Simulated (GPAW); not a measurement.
# Cost against accuracy in the optics of BP, part 2 of 2

Settings are changed, step by step, from a base run on BP.

GPAW 26.7.0; DFT, PBE, plane-wave PAW (GPAW data sets), scalar-relativistic, RPA, optical limit.

So far, electronic dielectric constant ε∞, mean over x, y and z (by symmetry where fewer were run): step 3 (dielectric function, RPA) 8.82.

## Step 7: Scissors of 1 eV

Input file df.py:

```python
from gpaw.response.df import DielectricFunction

df = DielectricFunction('full.gpw', frequencies={'type': 'nonlinear', 'domega0': 0.03, 'omega2': 8},
                        ecut=70,
                        eta=0.12,
                        nbands=20,
                        eshift=1,
                        txt='df.txt')
for direction in ['x']:
    df.get_dielectric_function(xc='RPA', direction=direction, filename=f'df_{direction}.csv')
```

Started as:

```bash
$ OMP_NUM_THREADS=1 python df.py
```

Numbers of over 12 decimals in the logs are rounded to 6 here.

The program printed:

```text
Using integrator: PointIntegrator
NonLinearFrequencyDescriptor(from 0.000 to 52.646 eV, 472 points)
Nonperiodic BCs:  [False False False]
Using integrator: PointIntegrator
NonLinearFrequencyDescriptor(from 0.000 to 52.646 eV, 472 points)
Nonperiodic BCs:  [False False False]

Calculating chi0 body with:
    Ground state adapter containing:
    Number of spins: 1
    Number of kpoints: 3375
    Number of irreducible kpoints: 120
    Number of completely occupied states: 4
    Number of partially occupied states: 4

    Linear response parametrization:
    q_c: [0.0, 0.0, 0.0]
[...]
Calculating chi0 optical extensions with:
    Ground state adapter containing:
    Number of spins: 1
    Number of kpoints: 3375
    Number of irreducible kpoints: 120
    Number of completely occupied states: 4
    Number of partially occupied states: 4

    Linear response parametrization:
    Number of frequency points: 472
    Planewave cutoff: 70.0
    Number of bands: 20
    Number of planewaves: 27
    Broadening (eta): 0.12
Integrating chi0 head and wings.

Symmetries of q_c:
    Direct symmetries (Uq -> q): 24
    Indirect symmetries (TUq -> q): 24
In total 48 allowed symmetries.

120 groups of equivalent kpoints. 96.444444% reduction.

Integral kind: spectral function wings
```

Elapsed: 4.7 s, on 1 thread of Arm Neoverse V2, shared host; peak memory 0.21 GiB.

Read-outs, printed or worked out from the files:

* electronic dielectric constant ε∞, mean over x, y and z (by symmetry where fewer were run): 7.751
* main peak of Im epsilon, first axis: 6.794 eV

The Im ε has structure finer than the step of the table below, so its rows give means over 0.5 eV, whole bins alone (the curve runs from 0 to 14.0 eV). Peaks (eV: height): base run 5.82: 30.4, 6.44: 30.0; scissors of 1 eV 6.82: 30.3, 7.44: 30.1.

The runs together. The Im ε by photon energy; means over each step:

| photon energy (eV) | base run | scissors of 1 eV |
| --- | --- | --- |
| 0.5 | 0.0273 | 0.0165 |
| 1.0 | 0.0579 | 0.0342 |
| 1.5 | 0.0960 | 0.0547 |
| 2.0 | 0.150 | 0.0801 |
| 2.5 | 0.242 | 0.115 |
| 3.0 | 0.481 | 0.166 |
| 3.5 | 2.17 | 0.256 |
| 4.0 | 4.23 | 0.493 |
| 4.5 | 6.86 | 2.18 |
| 5.0 | 10.3 | 4.25 |
| 5.5 | 20.3 | 6.87 |
| 6.0 | 23.7 | 10.3 |
| 6.5 | 23.3 | 20.4 |
| 7.0 | 11.8 | 23.8 |
| 7.5 | 7.26 | 23.4 |
| 8.0 | 7.29 | 11.8 |
| 8.5 | 7.65 | 7.29 |
| 9.0 | 5.23 | 7.32 |
| 9.5 | 3.26 | 7.68 |
| 10.0 | 2.67 | 5.26 |
| 10.5 | 2.98 | 3.29 |
| 11.0 | 2.84 | 2.69 |
| 11.5 | 2.25 | 3.00 |
| 12.0 | 1.51 | 2.86 |
| 12.5 | 1.56 | 2.27 |
| 13.0 | 1.47 | 1.52 |
| 13.5 | 1.32 | 1.57 |

ε∞ goes from 8.82 to 7.75 and the main peak goes from 5.79 to 6.79 eV, at about the same cost with the bands' step included (this step alone took 4.7 s, against 4.6 s).

## Step 8: Scissors of 1.5 eV

The gap is opened by hand; the transitions move up and the static response falls.

Edit df.py of step 7 so:

```diff
@@ -6,3 +6,3 @@
                         nbands=20,
-                        eshift=1,
+                        eshift=1.5,
                         txt='df.txt')
```

Started as:

```bash
$ OMP_NUM_THREADS=1 python df.py
```

The program printed:

```text
Using integrator: PointIntegrator
NonLinearFrequencyDescriptor(from 0.000 to 52.646 eV, 472 points)
Nonperiodic BCs:  [False False False]
Using integrator: PointIntegrator
NonLinearFrequencyDescriptor(from 0.000 to 52.646 eV, 472 points)
Nonperiodic BCs:  [False False False]

Calculating chi0 body with:
    Ground state adapter containing:
    Number of spins: 1
    Number of kpoints: 3375
    Number of irreducible kpoints: 120
    Number of completely occupied states: 4
    Number of partially occupied states: 4

    Linear response parametrization:
    q_c: [0.0, 0.0, 0.0]
[...]
Calculating chi0 optical extensions with:
    Ground state adapter containing:
    Number of spins: 1
    Number of kpoints: 3375
    Number of irreducible kpoints: 120
    Number of completely occupied states: 4
    Number of partially occupied states: 4

    Linear response parametrization:
    Number of frequency points: 472
    Planewave cutoff: 70.0
    Number of bands: 20
    Number of planewaves: 27
    Broadening (eta): 0.12
Integrating chi0 head and wings.

Symmetries of q_c:
    Direct symmetries (Uq -> q): 24
    Indirect symmetries (TUq -> q): 24
In total 48 allowed symmetries.

120 groups of equivalent kpoints. 96.444444% reduction.

Integral kind: spectral function wings
```

Elapsed: 4.7 s, on 1 thread; peak memory 0.21 GiB.

Read-outs, printed or worked out from the files:

| Item | Value |
| --- | --- |
| electronic dielectric constant ε∞, mean over x, y and z (by symmetry where fewer were run) | 7.327 |
| main peak of Im epsilon, first axis | 7.294 eV |

The Im ε has structure finer than the step of the table below, so its rows give means over 0.5 eV, whole bins alone (the curve runs from 0 to 14.0 eV). Peaks (eV: height): base run 5.82: 30.4, 6.44: 30.0; scissors of 1.5 eV 7.27: 30.3, 7.91: 29.8.

The runs together. Table of Im ε by photon energy; means over each step:

| photon energy (eV) | base run | scissors of 1.5 eV |
| --- | --- | --- |
| 0.5 | 0.0273 | 0.0132 |
| 1.0 | 0.0579 | 0.0273 |
| 1.5 | 0.0960 | 0.0432 |
| 2.0 | 0.150 | 0.0622 |
| 2.5 | 0.242 | 0.0866 |
| 3.0 | 0.481 | 0.120 |
| 3.5 | 2.17 | 0.171 |
| 4.0 | 4.23 | 0.260 |
| 4.5 | 6.86 | 0.497 |
| 5.0 | 10.3 | 2.19 |
| 5.5 | 20.3 | 4.26 |
| 6.0 | 23.7 | 6.89 |
| 6.5 | 23.3 | 10.3 |
| 7.0 | 11.8 | 20.4 |
| 7.5 | 7.26 | 23.8 |
| 8.0 | 7.29 | 23.4 |
| 8.5 | 7.65 | 11.9 |
| 9.0 | 5.23 | 7.31 |
| 9.5 | 3.26 | 7.34 |
| 10.0 | 2.67 | 7.70 |
| 10.5 | 2.98 | 5.28 |
| 11.0 | 2.84 | 3.30 |
| 11.5 | 2.25 | 2.70 |
| 12.0 | 1.51 | 3.01 |
| 12.5 | 1.56 | 2.87 |
| 13.0 | 1.47 | 2.28 |
| 13.5 | 1.32 | 1.52 |

ε∞ goes from 8.82 to 7.33 and the main peak goes from 5.79 to 7.29 eV, at about the same cost with the bands' step included (this step alone took 4.7 s, against 4.6 s).

## Step 9: Runs side by side

Times include the step that made the bands; memory is that of the last step alone.

Times are for 1 thread of Arm Neoverse V2, shared host. The series side by side:

| no. | run | electronic dielectric constant ε∞, mean over x, y and z (by symmetry where fewer were run) | main peak of Im epsilon, first axis (eV) | time | memory (GiB) |
| --- | --- | --- | --- | --- | --- |
| 1 | dielectric function, RPA | 8.816 | 5.794 | 36 s | 0.21 |
| 2 | scissors of 0.25 eV | 8.518 | 6.043 | 36 s | 0.21 |
| 3 | scissors of 0.5 eV | 8.242 | 6.292 | 36 s | 0.21 |
| 4 | scissors of 0.75 eV | 7.987 | 6.542 | 36 s | 0.21 |
| 5 | scissors of 1 eV | 7.751 | 6.794 | 36 s | 0.21 |
| 6 | scissors of 1.5 eV | 7.327 | 7.294 | 36 s | 0.21 |

## Step 10: What came out

| Item | Value |
| --- | --- |
| electronic dielectric constant ε∞, mean over x, y and z (by symmetry where fewer were run) (RPA) | 8.82 |
| main peak of Im epsilon, first axis | 5.79 eV |

**Reading.** ε∞ moves most in “scissors of 1.5 eV” (-17 %), “scissors of 1 eV” (-12 %) and “scissors of 0.75 eV” (-9 %). On the mesh the gap is 1.25 eV and the least direct gap 3.41 eV, so on this mesh the band edges lie at different points. Across the runs of step 9 the electronic dielectric constant ε∞, mean over x, y and z (by symmetry where fewer were run) runs from 7.33 (scissors of 1.5 eV) to 8.82 (dielectric function, RPA). Excitons and phonon-assisted transitions are missing; PBE gaps are as a rule too small, which pulls the onset down and ε∞ up. The sum runs over mesh points, so small or evenly spaced maxima can still be ripples of the mesh.

[Machine, clock and banner lines and Python warnings are left out of the logs.]

[Logs are printed without paths, hosts, clocks, repeated set-up lines and the standing remarks that a program may print on its own settings, such as how far it seeks lower states.]

[Hosts, paths, dates, database ids (printed as entryN), source tags and the programs' standing remarks are cut or masked in the printed files.]
